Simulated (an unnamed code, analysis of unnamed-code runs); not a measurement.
# KAuF4 (I4/mcm): V_F, q = 0, part 2 of 2

One charge state (0) of a vacancy in KAuF4 (I4/mcm), run in a cell of 96 host atoms with 1 F taken out.

unnamed code; plane-wave PAW DFT, PBEsol; relaxation and single points of a defect supercell.

So far: The starting structure; Geometry, PBEsol.

**3. Levels and charges at this geometry**

Level of this step: plane-wave PAW DFT, PBEsol; single point of a neutral defect supercell on the structure relaxed with PBEsol (unnamed code).

This run also reports how far each state near the gap is spread, and the spin density at the nuclei.

q0_M1.point/input.yaml reads:

```yaml
crystal:
  checkpoint: "../q0_M1.relax_smeared.run"
  host: checkpoint
basis:
  ecutwfc: 420
  xc_grid: 2
hamiltonian:
  xc: pbesol
kpoints:
  mp_grid: { grid: [1, 1, 1] }
magnetization:
  spin_polarized: true
  initial_magnetization: 1
  spin_locking: { lock_magnetization: hard }
scf:
  occupations: { method: fermi_dirac, width: 0.01 }
  max_iter: 80
output:
  forces: true
  eigenvalues: true
  charged_corrections:
    epsilon: [2.29, 2.29, 2.43]
    static_epsilon: [4.58, 4.58, 4.68]
    defect_position: [0.520658, 0.270658, 0.410765]
  eigenstates: { localisation: true }
  populations: true
  efg: {}
  band_densities: [{ bands: [v1, v1] }, { bands: [c1, c1] }]
  write_density: true
  write_potential: true
  volumetric_format: npy
  elf: true
checkpoint:
  read: "../q0_M1.relax_smeared.run"
  write: "../q0_M1.point.run"
  compress: false
  write_wavefunctions: false
  write_every: 100000
```

Run with:

```sh
$ dft run input.yaml --threads 4 --pin off --max-ram 15073MiB --backend cpu --events-out ev --progress --plain --runs-dir out
```

Numbers of over 12 decimals in the logs are rounded to 6 here.

The program printed:

```text
[...]
crystal.checkpoint: the structure is that of <dir>, a `relax` run, at its step 7: its result, under pbesol at a charge of 0 e; 95 atoms read, 0 with a starting moment; crystal.structure_sha256 for this input is
Au: output.efg is read without spin–orbit coupling, which moves field gradients at and beside such atoms by some per cent and up to a factor of two; PAW files take it under magnetization.noncollinear and magnetization.spin_orbit
[...]
Crystal: 95 atoms, lattice volume = 1659.606 Å³
Basis set: ecut = 420 eV, 32397 PW (Γ), exchange–correlation on 192×192×192 points (8 copies of the dense FFT grid, shifted against one another)
Bands: 540, of which v1, the nominal top of the filled ones, is band 445 counted from 1 (444 counted from 0)
Symmetry: 1 space group operations
[...]
k-points: 1
[...]
Stability of the state it starts from, as read at its close in the collinear treatment: not read negative (Ritz values of 1 − χ₀K, real part plus size of imaginary part, from 1.1 to 1.1, by its mixing steps under no symmetry); [...]
Starting moments: Σ|m| = 1 μB on 95 of 95 sites; this step starts from the density that it was given
[...]
SCF iter   1: F=—  HF=-282789.733089 eV  |F-HF|=—  |Δ(HF+E_count)|=         —  Δρ=6.59e-7 (↑6.59e-7 ↓6.54e-7)  dr2=2.46e-8  dr2_m=5.13e-11  M=1.000 μB ∫|m|=1.067 μB  β_m=0.30  ethr=8.73e-12  ⟨swp⟩=4.0  Hψ=2713  notcnv=0
[...]
SCF iter   2: F=-282789.733089 eV  HF=-282789.733089 eV  |F-HF|=7.74e-9  |Δ(HF+E_count)|=  5.82e-10  Δρ=2.69e-7 (↑2.69e-7 ↓2.61e-7)  dr2=7.18e-9  dr2_m=2.58e-11  M=1.000 μB ∫|m|=1.067 μB  ethr=2.77e-12  ⟨swp⟩=7.0  Hψ=5014  notcnv=0
SCF 1 converged in 2 iterations: F = -282789.733089 eV  dr2 = 7.18e-9
[...]
SCF converged after 2 iterations
[...]
Magnetization: 1.0000 μB (445.0000 up, 444.0000 down)
Absolute magnetization: 1.0632 μB (∫|ρ↑−ρ↓|, with the PAW one-centre terms)
[...]
Per-site moments (μB) at R_I (Å): [(0.000742732, 1.071116), (0.000148575, 1.088226), (5.010870522659705e-5, 0.795386), [... 92 left out ...]
Free energy (F): -282789.733089 eV
[...]
Internal energy: -282789.733089 eV  (E = F + TS)
E sigma→0 (E₀):  -282789.733089 eV
Fermi energy:    3.890090 (↑ 4.222281, ↓ 3.670084) eV
[...]
--- Forces (eV/Å), atoms counted from 1 ---
  atom   1  K      0.00064971    -0.00016522     0.00016793
  atom   2  K      0.00002882     0.00021396    -0.00051936
  [... 3 atoms left out ...]
  atom   6  F      0.00256293     0.00244780     0.00198491
  [... 1 atom left out ...]
  atom   8  F      0.00020782    -0.00040844     0.00006979
  [... 4 atoms left out ...]
  atom  13  K     -0.00101440    -0.00297526    -0.00054054
  [... 37 atoms left out ...]
  atom  51  Au     0.00067156     0.00093948    -0.00784695
  [... 4 atoms left out ...]
  atom  56  F     -0.00151509    -0.00148748    -0.00228099
  [... 2 atoms left out ...]
  atom  59  F     -0.00060348     0.00068962    -0.00056792
  [... 1 atom left out ...]
  atom  61  K     -0.00272891    -0.00034636    -0.00026030
  [... 5 atoms left out ...]
  atom  67  F      0.00073609     0.00174170     0.00071718
  [... 19 atoms left out ...]
  atom  87  Au    -0.00085522    -0.00083922    -0.00349491
  [... 7 atoms left out ...]
  atom  95  F      0.00091511     0.00094687     0.00059365
  max |Σ_I F_I| component: 7.59e-5 eV/Å
--- PAW observables at the nuclei: V_zz in 10²¹ V/m², potentials from the cell's mean, atoms counted from 1 ---
  [... 10 lines on atoms farther from the defect left out ...]
  atom   6  F  V_zz =   +18.435031   η = 0.0128   by run symmetry: allowed
            electrostatic potential = -735.872740 V   contact ρ = 3110.242525 e/Å³   contact ρ_s (e/Å³): all electrons +0.051664, valence +0.141740
  [... 2 lines on atoms farther from the defect left out ...]
  atom   8  F  V_zz =   +22.343998   η = 0.0521   by run symmetry: allowed
[...]
atom  13  K  V_zz =    +1.282928   η = 0.2414   by run symmetry: allowed
[...]
atom  51  Au V_zz =   +18.008636   η = 0.5661   by run symmetry: allowed
[...]
atom  56  F  V_zz =   +17.850494   η = 0.0427   by run symmetry: allowed
[...]
atom  59  F  V_zz =   +22.341573   η = 0.0518   by run symmetry: allowed
[...]
atom  61  K  V_zz =    +1.280469   η = 0.2437   by run symmetry: allowed
[...]
atom  67  F  V_zz =   +22.386172   η = 0.0826   by run symmetry: allowed
[...]
atom  87  Au V_zz =   -24.744552   η = 0.0322   by run symmetry: allowed
[...]
atom  95  F  V_zz =   +22.385777   η = 0.0824   by run symmetry: allowed
[...]
--- Band table (eV) ---
[...]
--- Löwdin populations: 95 sites ---
  site symbol       q [e]    m [muB]
     0      K      8.1747     0.0010
     1      K      8.1741     0.0001
  [... 3 atoms left out ...]
     5      F      7.5742     0.0540
  [... 1 atom left out ...]
     7      F      7.5284     0.0029
  [... 4 atoms left out ...]
    12      K      8.1714     0.0053
  [... 37 atoms left out ...]
    50     Au     17.9126     0.5717
  [... 4 atoms left out ...]
    55      F      7.5772     0.0515
  [... 2 atoms left out ...]
    58      F      7.5284     0.0030
  [... 1 atom left out ...]
    60      K      8.1714     0.0053
  [... 5 atoms left out ...]
    66      F      7.5308     0.0001
  [... 19 atoms left out ...]
    86     Au     17.4869     0.0000
  [... 7 atoms left out ...]
    94      F      7.5308     0.0001
  spilling = 0.004142 (of n_electrons = 889.000000)
--- Band densities, each state counted as filled ---
  window                                       electrons  max residual (eV)  cut levels
  bands: [v1, v1]                    1.000000 + 1.000000             1.8e-5           0
  bands: [c1, c1]                    1.000000 + 1.000000             1.3e-5           0
```

The job ended after 61 s (4 threads of Arm Neoverse V1, shared host; peak memory 4.4 GiB).

States next to the filling edge at the first k-point, on the run's own zero (eigenstates.tsv). The participation number counts the atoms that a state is spread over, of 95; bands count from 0.

```
spin  band  energy (eV)  occupation  participation  largest share on  share
down   438        2.486        1.00           11.7              Au75   0.21
down   439        2.544        1.00           19.6              Au15   0.09
down   440        2.565        1.00           13.9              Au16   0.19
down   441        2.685        1.00            6.2              Au51   0.36
down   442        2.895        1.00            2.5              Au51   0.56
down   443        3.007        1.00            3.3              Au51   0.48
down   444        4.333        0.00            2.5              Au51   0.58
down   445        4.998        0.00           18.0              Au87   0.16
down   446        5.033        0.00           22.5              Au27   0.09
down   447        5.100        0.00           11.1              Au87   0.20
down   448        5.133        0.00           14.3              Au62   0.18
  up   439        2.544        1.00           19.7              Au15   0.09
  up   440        2.564        1.00           13.9              Au16   0.19
  up   441        2.583        1.00           14.9              Au51   0.16
  up   442        2.785        1.00            2.5              Au51   0.55
  up   443        2.849        1.00            3.6              Au51   0.45
  up   444        3.447        1.00            2.7              Au51   0.57
  up   445        4.998        0.00           18.0              Au87   0.16
  up   446        5.032        0.00           22.4              Au27   0.09
  up   447        5.100        0.00           11.1              Au87   0.20
  up   448        5.132        0.00           14.2              Au62   0.18
  up   449        5.156        0.00           12.6               Au4   0.18
```

Under PBEsol at the zone centre alone, the highest filled state is spin up, spread over 3 of 95 atoms, and the lowest empty one, 0.89 eV above it, is spin down, spread over 3 of 95 atoms.

Valence electrons by atom (Löwdin), nearest atoms first, with the excess over far atoms of the same element, which can also hold differences between inequivalent host sites (the log counts sites from 0):

```csv
atom,distance from the centre (Å),electrons,excess
Au51,1.95,17.913,0.428
F56,2.61,7.577,0.051
F6,2.78,7.574,0.048
K61,2.86,8.171,-0.003
K13,2.86,8.171,-0.003
F67,3.11,7.531,0.005
F95,3.12,7.531,0.005
F59,3.15,7.528,0.002
```

The largest moments in the atoms' spheres: Au51 0.35, F5 0.24, F6 0.04, F56 0.04, F59 0.00, F8 0.00 μB.

Contact couplings A = (2/3) μ0 ge μB gN μN ρs / (2S h), for each element's most abundant magnetic isotope:

| atom | isotope | distance from the centre (Å) | contact spin density (e/Å³) | A (MHz) |
| --- | --- | --- | --- | --- |
| F5 | 19F | 4.04 | 0.628 | 391.5 |
| Au51 | 197Au | 1.95 | 31.6 | 363.6 |
| F6 | 19F | 2.78 | 0.0517 | 32.2 |
| F56 | 19F | 2.61 | 0.0385 | 24.0 |
| F59 | 19F | 3.15 | 0.0372 | 23.2 |
| F8 | 19F | 3.16 | 0.0367 | 22.9 |
| F66 | 19F | 7.03 | 0.00800 | 5.0 |
| F17 | 19F | 3.25 | 0.00303 | 1.9 |
| F23 | 19F | 6.46 | 0.00223 | 1.4 |
| F46 | 19F | 6.46 | 0.00222 | 1.4 |

Spin density in the ac plane at fractional y = 0.271, through the centre, with atoms of Au and F within 0.45 Å of it.

Ten even steps from '0' (0.00 e/Å³) to '9' (0.32 e/Å³), each cell a mean:
```
0000000000000000000000000000000000000000
0000000000000000000000000000000000000000
0000000000000000000000000000000000000000
0000000000000000000000000000000000000000
0000000000000000000000000000000000000000
0000000000000000000000000000000000000000
0000000000000000000000000000000000000000
0000000000000000000000000000000000000000
0000000000000000000000000000000000000000
0000000000000000000000000000000000000000
0000000000000000000000000000000000000000
0000000000000000000000000000000000000000
0000000000000000000000000000000000000000
0000000000000000000000000000000000000000
0000000000000000000011110000000000000000
0000000000000000000256200000000000000000
0000000000000000013796410000000000000000
0000000000000000011177100000000000000000
0000000000000000000441000000000000000000
0000000000000000001200000000000000000000
0000000000000000000110000000000000000000
0000000000000000000100000000000000000000
0000000000000000000000000000000000000000
0000000000000000000000000000000000000000
```
Columns run along a (14.2 Å), rows up along c (14.2 Å). Atoms in or near the plane, at fractional coordinates: Au at (0.00, 0.25), F at (0.02, 0.41), Au at (0.00, 0.75), F at (0.48, 0.59), F at (0.02, 0.91), Au at (0.50, 0.25), F at (0.98, 0.09), Au at (0.50, 0.75), F at (0.98, 0.59), F at (0.52, 0.91).

Electrostatic potential energy in the ac plane at fractional y = 0.271, through the centre, with atoms of Au and F within 0.45 Å of it. With pseudopotentials it is smooth inside the atoms' cores, unlike the true potential.

Ten even steps from '0' (-42 eV) to '9' (10 eV), each cell a mean:
```
9768999999999999999998789999999999999999
2017999999999888999831279999999998889998
0168999999999889998301589999999998899982
5546899999999999998555568999999999999986
0004899999999999998410048999999999999973
0027999999999999972000279999999999999720
1489999999999999840004799999999999998400
7899999999999999865578999999999999998656
3799999999999999998426999999999999999974
7999999999999999984359999999999999999854
9999999999999999998899999999999999999999
9999999999999999999999999999999999999999
9778999999999999999999999999999999999999
2028999999999989999999999999999998889997
0269999999999999999999999999999998999972
5556899999999999999976568999999999999985
0004899999999999997410058999999999999973
0037999999999999972000379999999999999610
1589999999999999840015899999999999997300
7899999999999999865689999999999999998656
2699999999999999999768999999999999999973
6999999999999999995469999999999999999843
9999999999999999998899999999999999999989
9999999999999999999999999999999999999999
```
Columns run along a (14.2 Å; values clipped at the 3rd and 97th percentile), rows up along c (14.2 Å). Atoms in or near the plane, at fractional coordinates: Au at (0.00, 0.25), F at (0.02, 0.41), Au at (0.00, 0.75), F at (0.48, 0.59), F at (0.02, 0.91), Au at (0.50, 0.25), F at (0.98, 0.09), Au at (0.50, 0.75), F at (0.98, 0.59), F at (0.52, 0.91).

Valence density in the ac plane at fractional y = 0.271, through the centre, with atoms of Au and F within 0.45 Å of it. It is the smooth field of the valence electrons, not physical close to the nuclei.

Ten steps, logarithmic in the rise over the least value, from '0' (0 e/Å³) to '9' (12 e/Å³), each cell a mean:
```
2454210000000011100024542100000000111000
8985200000001222101479852000000011211014
9853110000011211014798631100000111110147
5554311000011000024665543110000010000245
8885310000000000023578853100000000000236
9973100000000000147999741000000000001479
7531000001111001368986310000011110013688
4431000012211001345544310000123210013454
7531000111100001124675310001221100011246
5310000000000000146763100001100000002467
1000000000000000234310000000000000012333
0011100000000000111000000000000000001100
2454200000000011000000000000000000111001
8974200000001111000000000000000011211025
9852110000011110000001111100000112100258
5554310000010000000134543110000110001245
8875210000000000013688752100000000001246
9963100000000000147999631000000000002479
7531000000111001368885310000001110013688
4431000012211001345433210000122110013454
7531000111100001123554210001111000011247
5310000000000000136753100000000000002467
1000000000000001244420000000000000012333
0011100000000001111000011000000000001100
```
Columns run along a (14.2 Å), rows up along c (14.2 Å). Atoms in or near the plane, at fractional coordinates: Au at (0.00, 0.25), F at (0.02, 0.41), Au at (0.00, 0.75), F at (0.48, 0.59), F at (0.02, 0.91), Au at (0.50, 0.25), F at (0.98, 0.09), Au at (0.50, 0.75), F at (0.98, 0.59), F at (0.52, 0.91).

From the caveats of place-levels on the PBEsol run of this state at the zone centre alone, each cut to its opening words:

- charge 0 (1 μB): its only k-point is the zone centre, where a defect's energies can be off by tenths of an eV or more
- charge 0 (1 μB): its displacements don't fall off away from the defect: farther atoms stand 0.029 Å off the host's places
- charge 0 (1 μB): flagged: stability check not made

**4. Summary of results**

| Item | Value |
| --- | --- |
| charge | 0 |
| total moment | 1.00 μB, locked in the input |
| energy gained in the first finished relaxation of this state as set up | 1.92 eV, from the randomly displaced start |
| largest displacement from the ideal sites | 0.19 Å |
| atoms nearest to the centre | Au 1.95, F 2.61, F 2.78, K 2.86, K 2.86, F 3.11, F 3.12, F 3.15, F 3.16 Å |
| highest filled state at the first k-point | spin up, spread over 3 of 95 atoms |
| lowest empty state at the first k-point | 0.89 eV above it, spin down, spread over 3 of 95 atoms |
| largest moment in an atom's sphere | 0.35 μB on Au51 |
| largest contact hyperfine coupling | 391 MHz (19F, F5) |

**Reading.** At charge 0 the cell relaxes by 1.92 eV from its start (a figure that depends in part on that start) in its first finished relaxation; after the last one (PBEsol) atoms stand up to 0.19 Å from the ideal sites; at the first k-point the highest filled state is spread over 3 of 95 atoms and the lowest empty one lies 0.89 eV above it. place-levels (PBEsol) holds charge 0 at 1 μB. The energy fell by 1.923 eV from the randomly displaced start; against the sites as typed, F5 ends farthest off, by 0.19 Å, once the mean shift is taken out. Keep in mind: sampling at the zone centre alone can move energies of charged and open-shell states by tenths of an eV or more in cells of this size; PBEsol makes the gap too small and tends to spread out bound carriers; spin–orbit coupling, which can matter with heavy atoms, is left out.

[Logs are printed without paths, hosts, clocks, repeated set-up lines and the standing remarks that a program may print on its own settings, such as how far it seeks lower states.]

[Hosts, paths, dates, database ids (printed as entryN), source tags and the programs' standing remarks are cut or masked in the printed files.]

[A defect's name tells the site on which it was built; relaxed atoms can leave that site.]

[For some hosts the program warned that the k-mesh of the response run may be too coarse for force constants and the static dielectric constant; such warnings are not shown here.]
